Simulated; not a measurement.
## Optical spectrum of KI, level by level

How far do the settings move the optical read-outs of KI?

Main program and level: unnamed code; DFT, PBE, plane-wave PAW, default files, scalar-relativistic, independent-particle optical response without local fields.

### Step 1. The structure

It takes space group Fm-3m (No. 225, cubic). The conventional cell has a = 7.066 Å, b = 7.066 Å, c = 7.066 Å, α = 90.00°, β = 90.00°, γ = 90.00°. I has 6 K at 3.53 Å nearest. K has 6 I at 3.53 Å nearest. Farther neighbours and most contacts between anions are not listed.

### Step 2. Spectrum

The spectrum is a sum over vertical transitions between filled and empty bands at the fixed density, so many empty bands are needed.

Contents of input.yaml:

```yaml
crystal:
  lattice:
    - [0.0, 3.532775, 3.532775]
    - [3.532775, 0.0, 3.532775]
    - [3.532775, 3.532775, 0.0]
  atoms:
    - { symbol: I, position: [0.5, 0.5, 0.5] }
    - { symbol: K, position: [0.0, 0.0, 0.0] }
kpoints:
  mp_grid: { grid: [6, 6, 6] }
scf:
  occupations: { method: fixed }
hamiltonian:
  xc: pbe
  pseudopotentials: { kind: paw }
output:
  optics:
    e_range: [0, 22]
    de: 0.05
    sigma: 0.1
    nscf_kmesh: { grid: [10, 10, 10] }
    bands: { spectra_wanted_up_to: 22 }
```

Command:

```
> dft run input.yaml --threads 4 --pin off --max-ram 8192MiB --backend cpu --events-out ev --progress --plain --runs-dir out
```

Numbers of over 12 decimals in the logs are rounded to 6 here.

The program printed:

```text
[...]
Crystal: 2 atoms, lattice volume = 88.182 Å³
Basis set: ecut = 420 eV, 1759 PW (Γ)
Bands: 17, of which v1, the nominal top of the filled ones, is band 13 counted from 1 (12 counted from 0)
[...]
Space group: Fm-3m (ITA 225), of the structure as read, at distance tolerance 4.5e-5 Å
k-points: 16 of 216
[...]
preconditioner: auto → none  [insulator: Δε(μ)=3.960 eV  Ē_g=13.748 eV  n_scr=14 (ndim 8)  ℏωp=14.8 eV  f_vac=0.139  ε∞_Penn≈2.2]
[...]
SCF 1 converged in 9 iterations: F = -9053.689942 eV  dr2 = 6.41e-12
[...]
SCF converged after 9 iterations
Free energy (F): -9053.689942 eV
[...]
Fermi energy:    2.266727 eV
[...]
(head of the table of spectra)
# eps_inf(xx yy zz) = 3.239002 3.239002 3.239002
# eps_inf_bands = all
# eps_inf_summed_bands(xx yy zz) = 3.221412 3.221412 3.221412
# eps_inf_completed(xx yy zz) = 3.239002 3.239002 3.239002
# k_sum = mesh_cells
# eps2_relative_error = 0.0006
# eps_inf_relative_error = 0.0038
# f_sum_n_eff(xx yy zz) = 19.985174 19.985174 19.985174 of n_electrons = 26.000000
# f_sum_n_eff_momentum_only(xx yy zz) = 13.700439 13.700439 13.700439
# n_bands = 55
# n_bands_set_by = photon_energy
# valid_up_to_ev = 30.390513
# evaluated_top_ev = 75.900000
# all_electron_strengths = true
# band_completion = completed
# lanczos_steps = 5
# wanted_up_to_ev = 22.000000
# change_inside_cells = 0.0001 (estimated)
```

Wall time 9.4 s (4 threads of Intel Xeon Platinum 8488C (Sapphire Rapids), shared host); peak memory 0.97 GiB; 34 s of CPU time.

Read-outs, printed or worked out from the files:

| Quantity | Value |
| --- | --- |
| electronic dielectric constant ε∞, mean over x, y and z (by symmetry where fewer were run) | 3.239 |
| absorption onset, first axis (α over 10⁴ cm⁻¹, or the direct gap if that lies higher) | 3.968 eV |
| main peak of Im epsilon, first axis | 7.731 eV |
| centre of weight of the strongest loss peak in the window | 10.22 eV |
| least direct gap on the mesh | 3.967 eV |
| bands summed | 55 |
| spectra valid up to | 30.39 eV |
| program's estimate of the k-sum error in Im epsilon | 0.06 % |
| electrons in the f-sum | 19.99 |

The Im ε, any direction has structure finer than the step of the table below, so its rows give means over 1 eV, whole bins alone (the curve runs from 0 to 22 eV). Peaks (eV: height): 6.0: 6.62, 7.8: 6.82, 10.9: 1.47, 13.0: 1.77, 20.6: 1.81.

Table of Im ε, any direction by photon energy; means over each step:

photon energy (eV), Im ε, any direction and a bar:
```
        3       0.00 
        4       0.24 #
        5       1.30 #######
        6       5.69 ##############################
        7       3.97 #####################
        8       4.76 #########################
        9       2.81 ###############
       10       0.65 ###
       11       0.91 #####
       12       0.63 ###
       13       1.45 ########
       14       0.52 ###
       15       0.30 ##
       16       0.30 ##
       17       0.31 ##
       18       0.57 ###
       19       0.76 ####
       20       1.06 ######
       21       0.99 #####
```

### Step 3. Sum at the mesh points, 9×9×9

Without k·p interpolation the sum runs over the mesh points alone, as most programs do it; it is cheaper and noisier.

Edit input.yaml of step 2 so:

```diff
@@ -20,3 +20,4 @@
     sigma: 0.1
-    nscf_kmesh: { grid: [10, 10, 10] }
+    nscf_kmesh: { grid: [9, 9, 9] }
+    kdotp_interpolation: "off"
     bands: { spectra_wanted_up_to: 22 }
```

The program printed:

```text
[...]
Crystal: 2 atoms, lattice volume = 88.182 Å³
Basis set: ecut = 420 eV, 1759 PW (Γ)
Bands: 17, of which v1, the nominal top of the filled ones, is band 13 counted from 1 (12 counted from 0)
[...]
k-points: 16 of 216
[...]
SCF 1 converged in 9 iterations: F = -9053.689942 eV  dr2 = 6.41e-12
[...]
SCF converged after 9 iterations
Free energy (F): -9053.689942 eV
[...]
Fermi energy:    2.266727 eV
[...]
(head of the table of spectra)
# eps_inf(xx yy zz) = 3.238940 3.238940 3.238940
# eps_inf_bands = all
# eps_inf_summed_bands(xx yy zz) = 3.221352 3.221352 3.221352
# eps_inf_completed(xx yy zz) = 3.238940 3.238940 3.238940
# k_sum = mesh_points (output.optics.kdotp_interpolation: off)
# eps_inf_relative_error = 0.0019
# f_sum_n_eff(xx yy zz) = 19.990870 19.990870 19.990870 of n_electrons = 26.000000
# f_sum_n_eff_momentum_only(xx yy zz) = 13.700134 13.700134 13.700134
# n_bands = 55
# n_bands_set_by = photon_energy
# valid_up_to_ev = 30.549737
# evaluated_top_ev = 75.800000
# all_electron_strengths = true
# band_completion = completed
# lanczos_steps = 5
# wanted_up_to_ev = 22.000000
```

The job ended after 3.6 s (4 threads; peak memory 0.48 GiB).

Read-outs, printed or worked out from the files:

```
centre of weight of the strongest loss peak in the window : 14.10 eV
spectra valid up to                                       : 30.55 eV
```

The sum runs over mesh points 0.17 Å⁻¹ apart with no interpolation, so peaks are partly noise of the mesh and static values carry its error.

The Im ε has structure finer than the step of the table below, so its rows give means over 0.5 eV, whole bins alone (the curve runs from 0 to 22 eV). Peaks (eV: height): base run 5.95: 6.62, 7.75: 6.82, 10.90: 1.47, 13.00: 1.77, 20.60: 1.81; sum at the mesh points, 9×9×9 5.60: 6.00, 5.95: 7.29, 6.20: 7.24, 7.35: 5.60, 7.75: 7.78, 8.40: 4.64, 8.80: 3.61.

The runs together. Table of Im ε by photon energy; means over each step:

| photon energy (eV) | base run | sum at the mesh points, 9×9×9 |
| --- | --- | --- |
| 3.5 | 7.3e-6 | 9.9e-5 |
| 4.0 | 0.194 | 0.120 |
| 4.5 | 0.682 | 0.659 |
| 5.0 | 1.07 | 1.25 |
| 5.5 | 3.22 | 3.34 |
| 6.0 | 6.39 | 6.25 |
| 6.5 | 5.05 | 5.00 |
| 7.0 | 3.51 | 3.47 |
| 7.5 | 5.42 | 5.39 |
| 8.0 | 4.72 | 4.57 |
| 8.5 | 3.43 | 3.55 |
| 9.0 | 2.95 | 3.11 |
| 9.5 | 1.38 | 1.34 |
| 10.0 | 0.550 | 0.519 |
| 10.5 | 0.689 | 0.686 |
| 11.0 | 1.14 | 1.13 |
| 11.5 | 0.503 | 0.498 |
| 12.0 | 0.438 | 0.430 |
| 12.5 | 1.30 | 1.33 |
| 13.0 | 1.59 | 1.56 |
| 13.5 | 0.894 | 0.918 |
| 14.0 | 0.562 | 0.529 |
| 14.5 | 0.296 | 0.312 |
| 15.0 | 0.289 | 0.301 |
| 15.5 | 0.359 | 0.362 |
| 16.0 | 0.306 | 0.296 |
| 16.5 | 0.251 | 0.257 |
| 17.0 | 0.279 | 0.259 |
| 17.5 | 0.470 | 0.500 |
| 18.0 | 0.582 | 0.545 |
| 18.5 | 0.612 | 0.660 |
| 19.0 | 0.747 | 0.721 |
| 19.5 | 0.895 | 0.917 |
| 20.0 | 0.918 | 0.927 |
| 20.5 | 1.60 | 1.59 |
| 21.0 | 0.891 | 0.887 |
| 21.5 | 0.507 | 0.482 |

ε∞ stays at 3.24, the least direct gap stays at 3.97 eV and the centre of weight of the strongest loss peak goes from 10.2 to 14.1 eV, in 39 % of the base run's time.

### Step 4. Norm-conserving files

Against step 2, at the same geometry, the potentials and the cutoff change.

Another family of potentials for the same physics.

This step: DFT, PBE, plane waves, norm-conserving files, scalar-relativistic, independent-particle optical response without local fields.

input.yaml, the sections that differ from step 3:

```yaml
hamiltonian:
  xc: pbe
  pseudopotentials: { kind: nc }
output:
  optics:
    e_range: [0, 22]
    de: 0.05
    sigma: 0.1
    nscf_kmesh: { grid: [10, 10, 10] }
    bands: { spectra_wanted_up_to: 22 }
# crystal, kpoints, scf: as in step 3
```

The cutoff isn't typed and follows the default for these files.

The program printed:

```text
[...]
Crystal: 2 atoms, lattice volume = 88.182 Å³
Basis set: ecut = 952.398519 eV, 5961 PW (Γ)
Bands: 12, of which v1, the nominal top of the filled ones, is band 8 counted from 1 (7 counted from 0)
[...]
k-points: 16 of 216
[...]
SCF 1 converged in 7 iterations: F = -1123.993585 eV  dr2 = 1.69e-10
[...]
SCF converged after 7 iterations
Free energy (F): -1123.993585 eV
[...]
Fermi energy:    1.390446 eV
[...]
(head of the table of spectra)
# eps_inf(xx yy zz) = 3.238240 3.238240 3.238240
# eps_inf_bands = all
# eps_inf_summed_bands(xx yy zz) = 3.233740 3.233740 3.233740
# eps_inf_completed(xx yy zz) = 3.238240 3.238240 3.238240
# k_sum = mesh_cells
# eps2_relative_error = 0.0005
# eps_inf_relative_error = 0.0039
# f_sum_n_eff(xx yy zz) = 14.509710 14.509710 14.509710 of n_electrons = 16.000000
# f_sum_n_eff_momentum_only(xx yy zz) = 16.305738 16.305738 16.305738
# n_bands = 51
# n_bands_set_by = photon_energy
# valid_up_to_ev = 30.359610
# evaluated_top_ev = 62.150000
# band_completion = completed
# lanczos_steps = 6
# wanted_up_to_ev = 22.000000
# change_inside_cells = 0.0000 (estimated)
```

Elapsed: 16 s, on 4 threads; peak memory 1.3 GiB; 61 s of CPU time.

Numbers from this step:

* electronic dielectric constant ε∞, mean over x, y and z (by symmetry where fewer were run): 3.238
* absorption onset, first axis (α over 10⁴ cm⁻¹, or the direct gap if that lies higher): 3.965 eV
* main peak of Im epsilon, first axis: 7.732 eV
* centre of weight of the strongest loss peak in the window: 10.23 eV
* least direct gap on the mesh: 3.963 eV
* bands summed: 51
* spectra valid up to: 30.36 eV
* program's estimate of the k-sum error in Im epsilon: 0.05 %
* electrons in the f-sum: 14.51

The Im ε has structure finer than the step of the table below, so its rows give means over 0.5 eV, whole bins alone (the curve runs from 0 to 22 eV). Peaks (eV: height): base run 5.95: 6.62, 7.75: 6.82, 10.90: 1.47, 13.00: 1.77, 20.60: 1.81; norm-conserving files 5.95: 6.65, 7.75: 6.93, 10.90: 1.51, 13.00: 1.84, 20.60: 1.85.

The runs together. The Im ε by photon energy; means over each step:

| photon energy (eV) | base run | norm-conserving files |
| --- | --- | --- |
| 3.5 | 7.3e-6 | 8.7e-6 |
| 4.0 | 0.194 | 0.196 |
| 4.5 | 0.682 | 0.681 |
| 5.0 | 1.07 | 1.07 |
| 5.5 | 3.22 | 3.24 |
| 6.0 | 6.39 | 6.42 |
| 6.5 | 5.05 | 5.07 |
| 7.0 | 3.51 | 3.56 |
| 7.5 | 5.42 | 5.50 |
| 8.0 | 4.72 | 4.80 |
| 8.5 | 3.43 | 3.50 |
| 9.0 | 2.95 | 2.99 |
| 9.5 | 1.38 | 1.40 |
| 10.0 | 0.550 | 0.562 |
| 10.5 | 0.689 | 0.708 |
| 11.0 | 1.14 | 1.17 |
| 11.5 | 0.503 | 0.519 |
| 12.0 | 0.438 | 0.457 |
| 12.5 | 1.30 | 1.35 |
| 13.0 | 1.59 | 1.65 |
| 13.5 | 0.894 | 0.928 |
| 14.0 | 0.562 | 0.583 |
| 14.5 | 0.296 | 0.309 |
| 15.0 | 0.289 | 0.304 |
| 15.5 | 0.359 | 0.379 |
| 16.0 | 0.306 | 0.323 |
| 16.5 | 0.251 | 0.266 |
| 17.0 | 0.279 | 0.290 |
| 17.5 | 0.470 | 0.484 |
| 18.0 | 0.582 | 0.595 |
| 18.5 | 0.612 | 0.626 |
| 19.0 | 0.747 | 0.762 |
| 19.5 | 0.895 | 0.914 |
| 20.0 | 0.918 | 0.939 |
| 20.5 | 1.60 | 1.64 |
| 21.0 | 0.891 | 0.918 |
| 21.5 | 0.507 | 0.522 |

ε∞ stays at 3.24, the least direct gap hardly moves (3.967 to 3.963 eV), the onset hardly moves (3.968 to 3.965 eV) and the main peak stays at 7.73 eV, at 1.7 times the base run's time.

### Step 5. Cost and result

Times are for 4 threads of Intel Xeon Platinum 8488C (Sapphire Rapids), shared host. Results by setting:

| no. | run | centre of weight of the strongest loss peak in the window (eV) | least direct gap on the mesh (eV) | electronic dielectric constant ε∞, mean over x, y and z (by symmetry where fewer were run) | time | memory (GiB) |
| --- | --- | --- | --- | --- | --- | --- |
| 1 | spectrum | 10.22 | 3.967 | 3.239 | 9.4 s | 0.97 |
| 2 | sum at the mesh points, 9×9×9 (k not converged) | 14.10 | 3.967 | 3.239 | 3.6 s | 0.48 |
| 3 | norm-conserving files | 10.23 | 3.963 | 3.238 | 16 s | 1.3 |

### Step 6. Outcome

- electronic dielectric constant ε∞, mean over x, y and z (by symmetry where fewer were run) (independent particles): 3.24
- absorption onset, first axis (α over 10⁴ cm⁻¹, or the direct gap if that lies higher): 3.97 eV
- main peak of Im epsilon, first axis: 7.73 eV
- centre of weight of the strongest loss peak in the window, first axis: 10.2 eV

In words: ε∞ changes by under 1 % in “norm-conserving files” and “sum at the mesh points, 9×9×9”. Absorption passes 10⁴ cm⁻¹ from the direct gap on, 3.97 eV, in the ultraviolet, so the visible is passed. Excitons and phonon-assisted transitions are missing, and so are local fields; PBE gaps are as a rule too small, which pulls the onset down and ε∞ up. In the base run ε includes the program's bounded estimate of what the bands above those summed add. Spin-orbit coupling is left out although heavy atoms are present.

[Logs are printed without paths, hosts, clocks, repeated set-up lines and the standing remarks that a program may print on its own settings, such as how far it seeks lower states.]

[Hosts, paths, dates, database ids (printed as entryN), source tags and the programs' standing remarks are cut or masked in the printed files.]
